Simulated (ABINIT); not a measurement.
# SnS2 (Berndtite-2T): G0W0 in ABINIT against the bands in the screening

Aim: move the bands in the screening of a G0W0 run on SnS2 (Berndtite-2T) over a wide range.

Method: PBE and many-body steps on it, plane waves, in ABINIT 10.8.3.

The database entry behind the starting cell differs from later determinations by our own check (c about 0.5 % short), so it need not match the best structure at ambient conditions.

## (1) The structure

The structure is trigonal, space group P-3m1 (No. 164). The conventional cell has a = 3.639 Å, b = 3.639 Å, c = 5.868 Å, α = 90.00°, β = 90.00°, γ = 120.00°. Sn has 6 S at 2.56 Å nearest. S has 3 Sn at 2.56 Å nearest. Farther neighbours and most contacts between anions are not listed.

The cell and positions come from the Crystallography Open Database and are kept as given unless a step says otherwise.

## (2) Screening, 3×3×2 mesh, 21 bands, screening to 163.3 eV

This step: ABINIT 10.8.3; RPA screening on PBE, plane waves, norm-conserving pseudopotentials.

The RPA dielectric matrix is built and inverted for each q.

run.abi reads:

```
acell 3*1.0 Angstrom
rprim 
  3.639000000016 -0.000000000004 0.000000000000
  -1.819500000005 3.151466444388 0.000000000000
  0.000000000000 0.000000000000 5.868000000000
ntypat 2
znucl 50 16
natom 3
typat 1 2 2
xred 
  0.000000000000 0.000000000000 0.000000000000
  0.333333333333 0.666666666667 0.250000000000
  0.666666666667 0.333333333333 0.750000000000
pp_dirpath "pseudos"
pseudos "Sn.upf, S.upf"
ecut 32
ngkpt 3 3 2
nshiftk 1
shiftk 0 0 0
kptopt 1
chksymbreak 0
istwfk *1
occopt 1
irdwfk 1
optdriver 3
nband 21
ecuteps 6
inclvkb 2
awtr 1
symchi 1
indata_prefix "in"
outdata_prefix "out"
tmpdata_prefix "tmp"
```

The run is started by

```bash
OMP_NUM_THREADS=1 mpirun -n 8 abinit run.abi > log
```

The log of the run:

```text
.Version 10.8.3 of ABINIT. v10.8.2 released Aug 2026.

 Symmetries : space group P-3 m 1 (#164); Bravais hP (primitive hexag.)
[... echo of the input left out ...]
== DATASET  1 ==================================================================
-   mpi_nproc: 8, omp_nthreads: 1 (-1 if OMP is not activated)

--- !DatasetInfo
iteration_state: {dtset: 1, }
dimensions: {natom: 3, nkpt: 6, mband: 21, nsppol: 1, nspinor: 1, nspden: 1, mpw: 3959, }
cutoff_energies: {ecut:  32.0, pawecutdg:  -1.0, }
electrons: {nelect:   2.60000000E+01, charge:   0.00000000E+00, occopt:   1.00000000E+00, tsmear:   1.00000000E-02, }

 SCREENING: Calculation of the susceptibility and dielectric matrices

 Based on a program developped by R.W. Godby, V. Olevano, G. Onida, and L. Reining.
 Incorporated in ABINIT by V. Olevano, G.-M. Rignanese, and M. Torrent.
.Using double precision arithmetic ; gwpc =  8

[... cell and pseudopotentials left out ...]
--------------------------------------------------------------------------------

 ==== K-mesh for the wavefunctions ====
 Number of points in the irreducible wedge :     6
[... list of points left out ...]
 Together with 12 symmetry operations and time-reversal symmetry
 yields    18 points in the full Brillouin Zone.

 ==== Q-mesh for the screening function ====
 Number of points in the irreducible wedge :     6
[... list of points left out ...]
 Together with 12 symmetry operations and time-reversal symmetry
 yields    18 points in the full Brillouin Zone.

 setmesh: FFT mesh size selected  =    24x   24x   45
          total number of points  =        25920

 vcoul_init : cutoff-mode = AUXILIARY_FUNCTION
 q-points for optical limit:   1
     1)      0.000010    0.000020    0.000030

- screening: taking advantage of time-reversal symmetry
- Maximum band index for partially occupied states nbvw = 13
- Remaining bands to be divided among processors   nbcw = 8
- Number of bands treated by each node ~1

 Number of electrons calculated from density =   26.0000; Expected =   26.0000
 average of density, n =  0.057252
 r_s =    1.6096
 omega_plasma =   23.0808 [eV]

 calculating chi0 at frequencies [eV] :
  1    0.000000E+00    0.000000E+00
  2    0.000000E+00    2.308084E+01

--------------------------------------------------------------------------------
  q-point number  1        q = ( 0.000000, 0.000000, 0.000000) [r.l.u.]
--------------------------------------------------------------------------------
[... chi0 elements left out ...]
 For q-point:  0.000010 0.000020 0.000030
  dielectric constant =  10.6605
  dielectric constant without local fields =  12.5559

  Average fulfillment of the sum rule on Im[epsilon] for q-point    1 :     17.93  [%]
[... wings left out ...]
  q-point number  2        q = ( 0.333333, 0.000000, 0.000000) [r.l.u.]
--------------------------------------------------------------------------------
[... chi0 elements left out ...]
  Average fulfillment of the sum rule on Im[epsilon] for q-point    2 :     28.35  [%]

 [... 4 further q-points ...]
```

Run time: 3.2 s. Hardware: 8 MPI ranks of Intel Xeon Platinum 8488C (Sapphire Rapids), shared host; peak memory 1 GiB.

This step gave:

| Quantity | Value |
| --- | --- |
| ε∞ with local fields, on this mesh, along the program's q direction | 10.66 |
| the same without local fields | 12.56 |
| plasma frequency | 23.08 eV |
| plane waves in the screening matrix | 313 |

Local fields lower ε∞ by 15 %. On a Γ-centred mesh this coarse the value itself is usually too large, while a short band sum pulls it down.

## (3) 21 bands

This step: G0W0 on PBE, plane waves, norm-conserving pseudopotentials.

run.abi: that of step 2 with these lines changed.

```diff
@@ -24,8 +24,17 @@
 irdwfk 1
-optdriver 3
-nband 21
+optdriver 4
+nband 122
+gwcalctyp 0
+ecutsigx 32
+symsigma 1
+nkptgw 2
+kptgw 
+  0.0000000000 0.0000000000 0.0000000000
+  0.3333333333 0.0000000000 0.5000000000
+bdgw 
+  11 15
+  12 15
 ecuteps 6
-inclvkb 2
-awtr 1
-symchi 1
+irdscr 1
+ppmodel 1
 indata_prefix "in"
```

The log of the run:

```text
.Version 10.8.3 of ABINIT. v10.8.2 released Aug 2026.

 Symmetries : space group P-3 m 1 (#164); Bravais hP (primitive hexag.)
[... echo of the input left out ...]
== DATASET  1 ==================================================================
-   mpi_nproc: 8, omp_nthreads: 1 (-1 if OMP is not activated)

--- !DatasetInfo
iteration_state: {dtset: 1, }
dimensions: {natom: 3, nkpt: 6, mband: 122, nsppol: 1, nspinor: 1, nspden: 1, mpw: 3959, }
cutoff_energies: {ecut:  32.0, pawecutdg:  -1.0, }
electrons: {nelect:   2.60000000E+01, charge:   0.00000000E+00, occopt:   1.00000000E+00, tsmear:   1.00000000E-02, }

 SIGMA: Calculation of the GW corrections

 Based on a program developped by R.W. Godby, V. Olevano, G. Onida, and L. Reining.
 Incorporated in ABINIT by V. Olevano, G.-M. Rignanese, and M. Torrent.
.Using double precision arithmetic ; gwpc =  8

[... cell and pseudopotentials left out ...]
--------------------------------------------------------------------------------

 ==== K-mesh for the wavefunctions ====
 Number of points in the irreducible wedge :     6
[... list of points left out ...]
 Together with 12 symmetry operations and time-reversal symmetry
 yields    18 points in the full Brillouin Zone.

 ==== Q-mesh for screening function ====
 Number of points in the irreducible wedge :     6
[... list of points left out ...]
 Together with 12 symmetry operations and time-reversal symmetry
 yields    18 points in the full Brillouin Zone.

 vcoul_init : cutoff-mode = AUXILIARY_FUNCTION
 q-points for optical limit:   1
     1)      0.000010    0.000020    0.000030
 setmesh: FFT mesh size selected  =    32x   32x   60
          total number of points  =        61440

 Number of electrons calculated from density =   26.0000; Expected =   26.0000
 average of density, n =  0.057252
 r_s =    1.6096
 omega_plasma =   23.0808 [eV]

 === KS Band Gaps ===
  >>>> For spin  1
   Minimum direct gap =   1.9522 [eV], located at k-point      :   0.0000  0.0000  0.0000
   Fundamental gap    =   1.8905 [eV], Top of valence bands at :   0.0000  0.0000  0.0000
                                       Bottom of conduction at :   0.3333  0.0000  0.5000
 SIGMA fundamental parameters:
 PLASMON POLE MODEL  1
 number of plane-waves for SigmaX                 3959
 number of plane-waves for SigmaC and W            313
 number of plane-waves for wavefunctions          3959
 number of bands                                   122
 number of independent spin polarizations            1
 number of spinorial components                      1
 number of k-points in IBZ                           6
 number of q-points in IBZ                           6
 number of symmetry operations                      12
 number of k-points in BZ                           18
 number of q-points in BZ                           18
 number of frequencies for dSigma/dE                 9
 frequency step for dSigma/dE [eV]                0.25
 number of omega for Sigma on real axis              0
 max omega for Sigma on real axis  [eV]           0.00
 zcut for avoiding poles [eV]                     0.10

 EPSILON^-1 parameters (SCR file):
 dimension of the eps^-1 matrix on file            313
 dimension of the eps^-1 matrix used               313
 number of plane-waves for wavefunctions          3959
 number of bands                                    21
 number of q-points in IBZ                           6
 number of frequencies                               2
 number of real frequencies                          1
 number of imag frequencies                          1

 matrix elements of self-energy operator (all in [eV])

 Perturbative Calculation

--- !SelfEnergy_ee
iteration_state: {dtset: 1, }
kpoint     : [   0.000,    0.000,    0.000, ]
spin       : 1
KS_gap     :    1.952
QP_gap     :    2.901
Delta_QP_KS:    0.949
data: !SigmaeeData |
     Band     E0 <VxcDFT>   SigX SigC(E0)      Z dSigC/dE  Sig(E)    E-E0       E
       11   3.379 -13.527 -16.006   2.675   0.758  -0.320 -13.378   0.148   3.527
       12   3.379 -13.527 -16.006   2.675   0.758  -0.320 -13.378   0.148   3.527
       13   3.772 -13.459 -16.122   2.643   0.758  -0.318 -13.474  -0.016   3.757
       14   5.724 -12.661  -8.638  -2.846   0.793  -0.261 -11.727   0.933   6.658
       15   7.427 -10.579  -6.322  -3.326   0.810  -0.234  -9.824   0.754   8.182

--- !SelfEnergy_ee
iteration_state: {dtset: 1, }
kpoint     : [   0.333,    0.000,    0.500, ]
spin       : 1
KS_gap     :    2.437
QP_gap     :    3.248
Delta_QP_KS:    0.811
data: !SigmaeeData |
     Band     E0 <VxcDFT>   SigX SigC(E0)      Z dSigC/dE  Sig(E)    E-E0       E
       12   2.696 -12.612 -15.447   2.822   0.756  -0.323 -12.622  -0.010   2.687
       13   3.225 -13.259 -15.819   2.687   0.757  -0.322 -13.163   0.096   3.322
       14   5.663 -12.432  -8.731  -2.548   0.787  -0.270 -11.525   0.907   6.570
       15   8.753 -10.737  -6.262  -3.435   0.796  -0.257  -9.910   0.827   9.580

== END DATASET(S) ==============================================================
================================================================================

 -outvars: echo values of variables after computation  --------
           etotal      0.0000000000E+00
            nband         122
             nkpt           6
          spgroup         164
 [... the other variables as echoed above ...]

 Calculation completed.
```

It took 8.2 s on 8 MPI ranks; peak memory 1.3 GiB; 63 s of CPU time.

This step gave:

```yaml
g0w0_gap_on_the_points_computed: 2.813 eV
starting_gap_on_the_mesh: 1.890 eV
k_of_the_valence_top: 0, 0, 0
k_of_the_conduction_bottom: 0.3333, 0, 0.5
z_at_the_valence_top: 0.758
z_at_the_conduction_bottom: 0.787
least_direct_g0w0_gap_on_the_computed_points: 2.901 eV
```

## (4) Screening, 3×3×2 mesh, 38 bands, screening to 163.3 eV

This step: RPA screening on PBE, plane waves, norm-conserving pseudopotentials.

run.abi: that of step 3 with these lines changed.

```diff
@@ -24,17 +24,8 @@
 irdwfk 1
-optdriver 4
-nband 122
-gwcalctyp 0
-ecutsigx 32
-symsigma 1
-nkptgw 2
-kptgw 
-  0.0000000000 0.0000000000 0.0000000000
-  0.3333333333 0.0000000000 0.5000000000
-bdgw 
-  11 15
-  12 15
+optdriver 3
+nband 38
 ecuteps 6
-irdscr 1
-ppmodel 1
+inclvkb 2
+awtr 1
+symchi 1
 indata_prefix "in"
```

The log of the run:

```text
.Version 10.8.3 of ABINIT. v10.8.2 released Aug 2026.

 Symmetries : space group P-3 m 1 (#164); Bravais hP (primitive hexag.)
[... echo of the input left out ...]
== DATASET  1 ==================================================================
-   mpi_nproc: 8, omp_nthreads: 1 (-1 if OMP is not activated)

--- !DatasetInfo
iteration_state: {dtset: 1, }
dimensions: {natom: 3, nkpt: 6, mband: 38, nsppol: 1, nspinor: 1, nspden: 1, mpw: 3959, }
cutoff_energies: {ecut:  32.0, pawecutdg:  -1.0, }
electrons: {nelect:   2.60000000E+01, charge:   0.00000000E+00, occopt:   1.00000000E+00, tsmear:   1.00000000E-02, }

 SCREENING: Calculation of the susceptibility and dielectric matrices

 Based on a program developped by R.W. Godby, V. Olevano, G. Onida, and L. Reining.
 Incorporated in ABINIT by V. Olevano, G.-M. Rignanese, and M. Torrent.
.Using double precision arithmetic ; gwpc =  8

[... cell and pseudopotentials left out ...]
--------------------------------------------------------------------------------

 ==== K-mesh for the wavefunctions ====
 Number of points in the irreducible wedge :     6
[... list of points left out ...]
 Together with 12 symmetry operations and time-reversal symmetry
 yields    18 points in the full Brillouin Zone.

 ==== Q-mesh for the screening function ====
 Number of points in the irreducible wedge :     6
[... list of points left out ...]
 Together with 12 symmetry operations and time-reversal symmetry
 yields    18 points in the full Brillouin Zone.

 setmesh: FFT mesh size selected  =    24x   24x   45
          total number of points  =        25920

 vcoul_init : cutoff-mode = AUXILIARY_FUNCTION
 q-points for optical limit:   1
     1)      0.000010    0.000020    0.000030

- screening: taking advantage of time-reversal symmetry
- Maximum band index for partially occupied states nbvw = 13
- Remaining bands to be divided among processors   nbcw = 25
- Number of bands treated by each node ~3

 Number of electrons calculated from density =   26.0000; Expected =   26.0000
 average of density, n =  0.057252
 r_s =    1.6096
 omega_plasma =   23.0808 [eV]

 calculating chi0 at frequencies [eV] :
  1    0.000000E+00    0.000000E+00
  2    0.000000E+00    2.308084E+01

--------------------------------------------------------------------------------
  q-point number  1        q = ( 0.000000, 0.000000, 0.000000) [r.l.u.]
--------------------------------------------------------------------------------
[... chi0 elements left out ...]
 For q-point:  0.000010 0.000020 0.000030
  dielectric constant =  10.8626
  dielectric constant without local fields =  12.7464

  Average fulfillment of the sum rule on Im[epsilon] for q-point    1 :     38.99  [%]
[... wings left out ...]
  q-point number  2        q = ( 0.333333, 0.000000, 0.000000) [r.l.u.]
--------------------------------------------------------------------------------
[... chi0 elements left out ...]
  Average fulfillment of the sum rule on Im[epsilon] for q-point    2 :     48.32  [%]

 [... 4 further q-points ...]
```

Run time: 4.9 s. Hardware: 8 MPI ranks; peak memory 1 GiB.

Numbers from this step:

- ε∞ with local fields, on this mesh, along the program's q direction: 10.86
- the same without local fields: 12.75
- plasma frequency: 23.08 eV
- plane waves in the screening matrix: 313

## (5) 38 bands

The self-energy is evaluated for the states that the input lists, and the levels follow from it, in one-shot runs by the linearised quasiparticle equation.

This step: G0W0 on PBE, plane waves, norm-conserving pseudopotentials.

run.abi: that of step 4 with these lines changed.

```diff
@@ -24,8 +24,17 @@
 irdwfk 1
-optdriver 3
-nband 38
+optdriver 4
+nband 122
+gwcalctyp 0
+ecutsigx 32
+symsigma 1
+nkptgw 2
+kptgw 
+  0.0000000000 0.0000000000 0.0000000000
+  0.3333333333 0.0000000000 0.5000000000
+bdgw 
+  11 15
+  12 15
 ecuteps 6
-inclvkb 2
-awtr 1
-symchi 1
+irdscr 1
+ppmodel 1
 indata_prefix "in"
```

The log of the run:

```text
.Version 10.8.3 of ABINIT. v10.8.2 released Aug 2026.

 Symmetries : space group P-3 m 1 (#164); Bravais hP (primitive hexag.)
[... echo of the input left out ...]
== DATASET  1 ==================================================================
-   mpi_nproc: 8, omp_nthreads: 1 (-1 if OMP is not activated)

--- !DatasetInfo
iteration_state: {dtset: 1, }
dimensions: {natom: 3, nkpt: 6, mband: 122, nsppol: 1, nspinor: 1, nspden: 1, mpw: 3959, }
cutoff_energies: {ecut:  32.0, pawecutdg:  -1.0, }
electrons: {nelect:   2.60000000E+01, charge:   0.00000000E+00, occopt:   1.00000000E+00, tsmear:   1.00000000E-02, }

 SIGMA: Calculation of the GW corrections

 Based on a program developped by R.W. Godby, V. Olevano, G. Onida, and L. Reining.
 Incorporated in ABINIT by V. Olevano, G.-M. Rignanese, and M. Torrent.
.Using double precision arithmetic ; gwpc =  8

[... cell and pseudopotentials left out ...]
--------------------------------------------------------------------------------

 ==== K-mesh for the wavefunctions ====
 Number of points in the irreducible wedge :     6
[... list of points left out ...]
 Together with 12 symmetry operations and time-reversal symmetry
 yields    18 points in the full Brillouin Zone.

 ==== Q-mesh for screening function ====
 Number of points in the irreducible wedge :     6
[... list of points left out ...]
 Together with 12 symmetry operations and time-reversal symmetry
 yields    18 points in the full Brillouin Zone.

 vcoul_init : cutoff-mode = AUXILIARY_FUNCTION
 q-points for optical limit:   1
     1)      0.000010    0.000020    0.000030
 setmesh: FFT mesh size selected  =    32x   32x   60
          total number of points  =        61440

 Number of electrons calculated from density =   26.0000; Expected =   26.0000
[...]
number of omega for Sigma on real axis              0
 max omega for Sigma on real axis  [eV]           0.00
 zcut for avoiding poles [eV]                     0.10

 EPSILON^-1 parameters (SCR file):
 dimension of the eps^-1 matrix on file            313
 dimension of the eps^-1 matrix used               313
 number of plane-waves for wavefunctions          3959
 number of bands                                    38
 number of q-points in IBZ                           6
 number of frequencies                               2
 number of real frequencies                          1
 number of imag frequencies                          1

 matrix elements of self-energy operator (all in [eV])

 Perturbative Calculation

--- !SelfEnergy_ee
iteration_state: {dtset: 1, }
kpoint     : [   0.000,    0.000,    0.000, ]
spin       : 1
KS_gap     :    1.952
QP_gap     :    2.754
Delta_QP_KS:    0.802
data: !SigmaeeData |
     Band     E0 <VxcDFT>   SigX SigC(E0)      Z dSigC/dE  Sig(E)    E-E0       E
       11   3.379 -13.527 -16.006   2.415   0.764  -0.309 -13.575  -0.049   3.330
       12   3.379 -13.527 -16.006   2.415   0.764  -0.309 -13.575  -0.049   3.330
       13   3.772 -13.459 -16.122   2.373   0.767  -0.303 -13.682  -0.223   3.549
[...]
--- !SelfEnergy_ee
iteration_state: {dtset: 1, }
kpoint     : [   0.333,    0.000,    0.500, ]
spin       : 1
KS_gap     :    2.437
QP_gap     :    3.129
Delta_QP_KS:    0.691
data: !SigmaeeData |
     Band     E0 <VxcDFT>   SigX SigC(E0)      Z dSigC/dE  Sig(E)    E-E0       E
[...]
14   5.663 -12.432  -8.731  -2.956   0.791  -0.264 -11.843   0.589   6.251
       15   8.753 -10.737  -6.262  -3.873   0.799  -0.251 -10.256   0.480   9.233

== END DATASET(S) ==============================================================
================================================================================

 -outvars: echo values of variables after computation  --------
           etotal      0.0000000000E+00
            nband         122
             nkpt           6
          spgroup         164
 [... the other variables as echoed above ...]

 Calculation completed.
```

Run time: 8 s. Hardware: 8 MPI ranks; peak memory 1.3 GiB; 62 s of CPU time.

This step gave:

| Item | Value |
| --- | --- |
| G0W0 gap on the points computed | 2.702 eV |
| starting gap on the mesh | 1.890 eV |
| k of the valence top | 0, 0, 0 |
| k of the conduction bottom | 0.3333, 0, 0.5 |
| Z at the valence top | 0.767 |
| Z at the conduction bottom | 0.791 |
| least direct G0W0 gap on the computed points | 2.754 eV |

The gap on the mesh goes from 1.89 eV to 2.70 eV, a correction of +0.81 eV.

(Continued in part 2 of 2.)

[Paths, hosts, dates, memory and timing lines, banners, echoed tables and standing remarks are left out of the program output.]

[Logs are printed without paths, hosts, clocks, repeated set-up lines and the standing remarks that a program may print on its own settings, such as how far it seeks lower states.]

[Runs of the session that timed out or met a known fault of the program may be left out.]

[Hosts, paths, dates, database ids (printed as entryN), source tags and the programs' standing remarks are cut or masked in the printed files.]

[G0W0 gaps are taken among the corrected bands and points alone; a level outside them can change the order at an edge.]

[Where the unnamed code stands beside ABINIT at settings called matched, ABINIT's density can come from a denser mesh and the files from another edition; pairs whose starting gaps differed by over 0.03 eV were left out, so agreement reads better than it is.]
